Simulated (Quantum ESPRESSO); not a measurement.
# Magnetic state of LaSi2Ru3 from several starts

Wanted: the moments of LaSi2Ru3 and the energy of each order that was tried.

Program: Quantum ESPRESSO 7.5. Level of theory: PBE; plane waves with GBRV 1.5 PBE potentials, no spin-orbit coupling. Results are calculated unless marked as measured.

Report form: the programs' logs are mostly left out.

## 1. Set-up

Symmetry: P6_3/m, No. 176, hexagonal system. The conventional cell has a = 5.676 Å, b = 5.676 Å, c = 7.120 Å, α = 90.00°, β = 90.00°, γ = 120.00°. Nearest to La lie 6 Si at 3.28 Å and 12 Ru at 3.28 to 3.42 Å and 2 La at 3.56 Å. Nearest to Si lie 6 Ru at 2.39 to 2.45 Å and 3 La at 3.28 Å and 3 Si at 3.28 Å. Ru has 4 Si at 2.39 to 2.45 Å and 4 Ru at 2.76 to 2.93 Å and 4 La at 3.28 to 3.42 Å nearest. Farther neighbours are not listed.

The cell comes from the Crystallography Open Database.

## 2. Start 1: ferro ++++++

The signs are those of the starting moments on the seeded atoms, the atoms that are given a moment.

The input, pw.in:

```
&CONTROL
  calculation = 'scf'
  prefix = 'pwscf'
  outdir = './tmp'
  pseudo_dir = './pseudo'
  disk_io = 'nowf'
/
&SYSTEM
  ibrav = 0
  celldm(1) = 8
  nat = 12
  ntyp = 3
  ecutwfc = 40
  ecutrho = 280
  nbnd = 89
  occupations = 'smearing'
  smearing = 'fd'
  degauss = 0.00734986
  nspin = 2
  starting_magnetization(1) = 0
  starting_magnetization(2) = 0
  starting_magnetization(3) = 0.0938
/
&ELECTRONS
  conv_thr = 2.4d-08
  electron_maxstep = 150
  mixing_beta = 0.3
/
ATOMIC_SPECIES
La    138.9055 la_pbe_v1.uspp.F.UPF
Si     28.0850 si_pbe_v1.uspp.F.UPF
Ru    101.0700 ru_pbe_v1.2.uspp.F.UPF
CELL_PARAMETERS alat
   1.3407606854220    0.0000000000000    0.0000000000000
  -0.6703803427110    1.1611328139755    0.0000000000000
   0.0000000000000    0.0000000000000    1.6818562509169
ATOMIC_POSITIONS crystal
La      0.0000000000    0.0000000000    0.0000000000
La      0.0000000000    0.0000000000    0.5000000000
Si      0.3333333333    0.6666666667    0.0000000000
Si      0.6666666667    0.3333333333    0.5000000000
Si      0.6666666667    0.3333333333    0.0000000000
Si      0.3333333333    0.6666666667    0.5000000000
Ru      0.4800000000    0.9900000000    0.2500000000
Ru      0.4900000000    0.4800000000    0.7500000000
Ru      0.0100000000    0.4900000000    0.2500000000
Ru      0.5200000000    0.0100000000    0.7500000000
Ru      0.5100000000    0.5200000000    0.2500000000
Ru      0.9900000000    0.5100000000    0.7500000000
K_POINTS automatic
10 10 6 0 0 0
```

Run with:

```sh
$ OMP_NUM_THREADS=1 mpirun -n 8 pw.x -nk 8 -in pw.in > pw.out
```

Elapsed: 5 min, on 8 MPI ranks of Intel Xeon 6975P-C (Granite Rapids), shared host; peak memory 3.2 GiB; 40 min of CPU time.

Spin moment in the atom's sphere by atom:

```tsv
atom	spin moment in the atom's sphere (μB)
La1	0.0000
La2	0.0000
Si3	0.0000
Si4	0.0000
Si5	0.0000
Si6	0.0000
Ru7	0.0002
Ru8	0.0002
Ru9	0.0002
Ru10	0.0002
Ru11	0.0002
Ru12	0.0002
```

Numbers from this step:

- smearing term TS: 0.3205 eV
- magnetization: 0 μB
- absolute magnetization: 0 μB
- final state: non-magnetic

Valence density in the ac plane at fractional y = 0.000, with atoms of La and Ru within 0.2 Å of it. It is the smooth field of the valence electrons, not physical close to the nuclei.

Ten steps, logarithmic in the rise over the least value, from '_' (-1.5 e/Å³) to '@' (7.8 e/Å³), each cell a mean:
```
**####**********************####
####************************####
##************##%%##************
************##@@@@@@##**********
************%%@@__@@%%**********
************%%@@@@@@%%**********
************##%%@@%%##**********
####************##**********####
######**********************####
==####********************####**
**####**********************####
######**********************####
##**********########************
**********##%%@@@@%%##**********
**********##@@%%%%@@##**********
**********##@@@@@@@@##**********
************##%%%%##************
####************************####
######**********************####
==####********************####**
```
Columns run along a (5.7 Å), rows up along c (7.1 Å). Atoms in or near the plane, at fractional coordinates: La at (0.00, 0.00), La at (0.00, 0.50), Ru at (0.48, 0.25), Ru at (0.52, 0.75).

## 3. Start 2: antiferro +++−−−

pw.in, as its differences from that of step 2:

```diff
@@ -11,6 +11,6 @@
   nat = 12
-  ntyp = 3
+  ntyp = 4
   ecutwfc = 40
   ecutrho = 280
-  nbnd = 89
+  nbnd = 84
   occupations = 'smearing'
@@ -22,2 +22,3 @@
   starting_magnetization(3) = 0.0938
+  starting_magnetization(4) = -0.0938
 /
@@ -31,3 +32,4 @@
 Si     28.0850 si_pbe_v1.uspp.F.UPF
-Ru    101.0700 ru_pbe_v1.2.uspp.F.UPF
+Ru1   101.0700 ru_pbe_v1.2.uspp.F.UPF
+Ru2   101.0700 ru_pbe_v1.2.uspp.F.UPF
 CELL_PARAMETERS alat
@@ -43,8 +45,8 @@
 Si      0.3333333333    0.6666666667    0.5000000000
-Ru      0.4800000000    0.9900000000    0.2500000000
-Ru      0.4900000000    0.4800000000    0.7500000000
-Ru      0.0100000000    0.4900000000    0.2500000000
-Ru      0.5200000000    0.0100000000    0.7500000000
-Ru      0.5100000000    0.5200000000    0.2500000000
-Ru      0.9900000000    0.5100000000    0.7500000000
+Ru1     0.4800000000    0.9900000000    0.2500000000
+Ru1     0.4900000000    0.4800000000    0.7500000000
+Ru1     0.0100000000    0.4900000000    0.2500000000
+Ru2     0.5200000000    0.0100000000    0.7500000000
+Ru2     0.5100000000    0.5200000000    0.2500000000
+Ru2     0.9900000000    0.5100000000    0.7500000000
 K_POINTS automatic
```

Run time: 17 min. Hardware: 8 MPI ranks; peak memory 5.2 GiB; 2.3 h of CPU time.

Spin moment in the atom's sphere by atom:

```tsv
atom	spin moment in the atom's sphere (μB)
La1	0.0000
La2	0.0000
Si3	0.0000
Si4	0.0000
Si5	0.0000
Si6	0.0000
Ru7	0.0001
Ru8	-0.0005
Ru9	0.0001
Ru10	-0.0002
Ru11	0.0005
Ru12	-0.0002
```

Numbers from this step:

- smearing term TS: 0.3205 eV
- magnetization: 0 μB
- absolute magnetization: 0 μB
- final state: non-magnetic

Valence density in the ac plane at fractional y = 0.000, with atoms of La and Ru within 0.2 Å of it. It is the smooth field of the valence electrons, not physical close to the nuclei.

Ten steps, logarithmic in the rise over the least value, from '_' (-1.5 e/Å³) to '@' (7.8 e/Å³), each cell a mean:
```
**####**********************####
####************************####
##************##%%##************
************##@@@@@@##**********
************%%@@__@@%%**********
************%%@@@@@@%%**********
************##%%@@%%##**********
####************##**********####
######**********************####
==####********************####**
**####**********************####
######**********************####
##**********########************
**********##%%@@@@%%##**********
**********##@@%%%%@@##**********
**********##@@@@@@@@##**********
************##%%%%##************
####************************####
######**********************####
==####********************####**
```
Columns run along a (5.7 Å), rows up along c (7.1 Å). Atoms in or near the plane, at fractional coordinates: La at (0.00, 0.00), La at (0.00, 0.50), Ru at (0.48, 0.25), Ru at (0.52, 0.75).

## 4. Run 3 (no spin polarisation)

The input, pw.in:

```
&CONTROL
  calculation = 'scf'
  prefix = 'pwscf'
  outdir = './tmp'
  pseudo_dir = './pseudo'
  disk_io = 'nowf'
/
&SYSTEM
  ibrav = 0
  celldm(1) = 8
  nat = 12
  ntyp = 3
  ecutwfc = 40
  ecutrho = 280
  nbnd = 84
  occupations = 'smearing'
  smearing = 'fd'
  degauss = 0.00734986
/
&ELECTRONS
  conv_thr = 2.4d-08
  electron_maxstep = 150
  mixing_beta = 0.3
/
ATOMIC_SPECIES
La    138.9055 la_pbe_v1.uspp.F.UPF
Si     28.0850 si_pbe_v1.uspp.F.UPF
Ru    101.0700 ru_pbe_v1.2.uspp.F.UPF
CELL_PARAMETERS alat
   1.3407606854220    0.0000000000000    0.0000000000000
  -0.6703803427110    1.1611328139755    0.0000000000000
   0.0000000000000    0.0000000000000    1.6818562509169
ATOMIC_POSITIONS crystal
La      0.0000000000    0.0000000000    0.0000000000
La      0.0000000000    0.0000000000    0.5000000000
Si      0.3333333333    0.6666666667    0.0000000000
Si      0.6666666667    0.3333333333    0.5000000000
Si      0.6666666667    0.3333333333    0.0000000000
Si      0.3333333333    0.6666666667    0.5000000000
Ru      0.4800000000    0.9900000000    0.2500000000
Ru      0.4900000000    0.4800000000    0.7500000000
Ru      0.0100000000    0.4900000000    0.2500000000
Ru      0.5200000000    0.0100000000    0.7500000000
Ru      0.5100000000    0.5200000000    0.2500000000
Ru      0.9900000000    0.5100000000    0.7500000000
K_POINTS automatic
10 10 6 0 0 0
```

Run time: 2.2 min. Hardware: 8 MPI ranks; peak memory 2.5 GiB.

This step gave:

```
smearing term TS : 0.3205 eV
final state      : non-magnetic (no spin polarisation)
```

## 5. Energies of the orders

An order is kept where moments of 0.15 μB or more survive with the typed signs; meshes match where a doubled cell samples the same k points as the first cell.

Orders:

```tsv
start	final state	typed order kept	energy over the lowest (meV a seeded atom)	largest site moment (μB)	net moment (μB a cell of the first run)	mesh matched	CPU time (s)
ferro ++++++	non-magnetic	no	0.03188	0	0.001573	yes	2390
antiferro +++---	non-magnetic	no	0.03189	5.40e-4	0	yes	8212
no spin polarisation	non-magnetic	-	0	0	0	yes	1049
```

## 6. Summary of results

```json
{
 "lowest state found": "non-magnetic (from ferro ++++++, antiferro +++--- and no spin polarisation)",
 "largest site moment": "0 μB"
}
```

What this shows: The lowest state carries no moment, and no start kept one. This is the lowest of 3 collinear or spinless starts, no proof of the ground state. Energies are free energies at an electronic temperature of 1160 K, which lowers moments and differences where the moments are itinerant.

[Logs and program files are shortened in this print: banners, set-up blocks, solver, clock and traceback lines can be left out without a mark of their own.]

[Logs are printed without paths, hosts, clocks, repeated set-up lines and the standing remarks that a program may print on its own settings, such as how far it seeks lower states.]

[Hosts, paths, dates, database ids (printed as entryN), source tags and the programs' standing remarks are cut or masked in the printed files.]

[Where a cell is said to come from a database of computed structures, the database is the Materials Project.]
